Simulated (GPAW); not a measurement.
```json
{"subject": "How MgO (Periclase) absorbs and reflects light", "lattice_ang": [[0.0, 2.1085, 2.1085], [2.1085, 0.0, 2.1085], [2.1085, 2.1085, 0.0]], "atoms": [["Mg", 0.0, 0.0, 0.0], ["O", 0.5, 0.5, 0.5]], "method": "DFT, PBE, plane-wave PAW (GPAW data sets), scalar-relativistic, RPA, optical limit (and 2 further levels or steps)", "program": "GPAW 26.7.0", "settings_of_one_run": "response mesh 19×19×19, line width 0.2 eV, local field cutoff 60 eV, cutoff 500 eV, RPA kernel", "cost": "3 runs, 1.9 min in all on 1 thread of Arm Neoverse N1, shared host (the runs of this entry)", "notes": "The database entry behind the starting cell differs from later determinations by our own check (about 0.1 % long). In this version of GPAW the matrix elements of the optical limit are incomplete, which can lower ε − 1 by up to a tenth where first-row anions or d states rule, and shift it by more in d metals. Excitons and phonon-assisted transitions are missing; PBE gaps are as a rule too small, which pulls the onset down and ε∞ up. Distinct maxima of Im ε, read by a parabola through the highest points, lie at 8.74 eV (3.1), 10.09 eV (2.9), 11.08 eV (3.9) and 15.48 eV (2.6).", "results": {"electronic_dielectric_constant_eps_infinity_mean_over_x_y_and_z_by_symmetry_where_fewer_were_run_rpa": "3.05", "main_peak_of_im_epsilon_first_axis": "11.1 eV", "centre_of_weight_of_the_strongest_loss_peak_in_the_window_first_axis": "23.1 eV"}}
```

[Machine, clock and banner lines and Python warnings are left out of the logs.]

[Logs are printed without paths, hosts, clocks, repeated set-up lines and the standing remarks that a program may print on its own settings, such as how far it seeks lower states.]

[Hosts, paths, dates, database ids (printed as entryN), source tags and the programs' standing remarks are cut or masked in the printed files.]
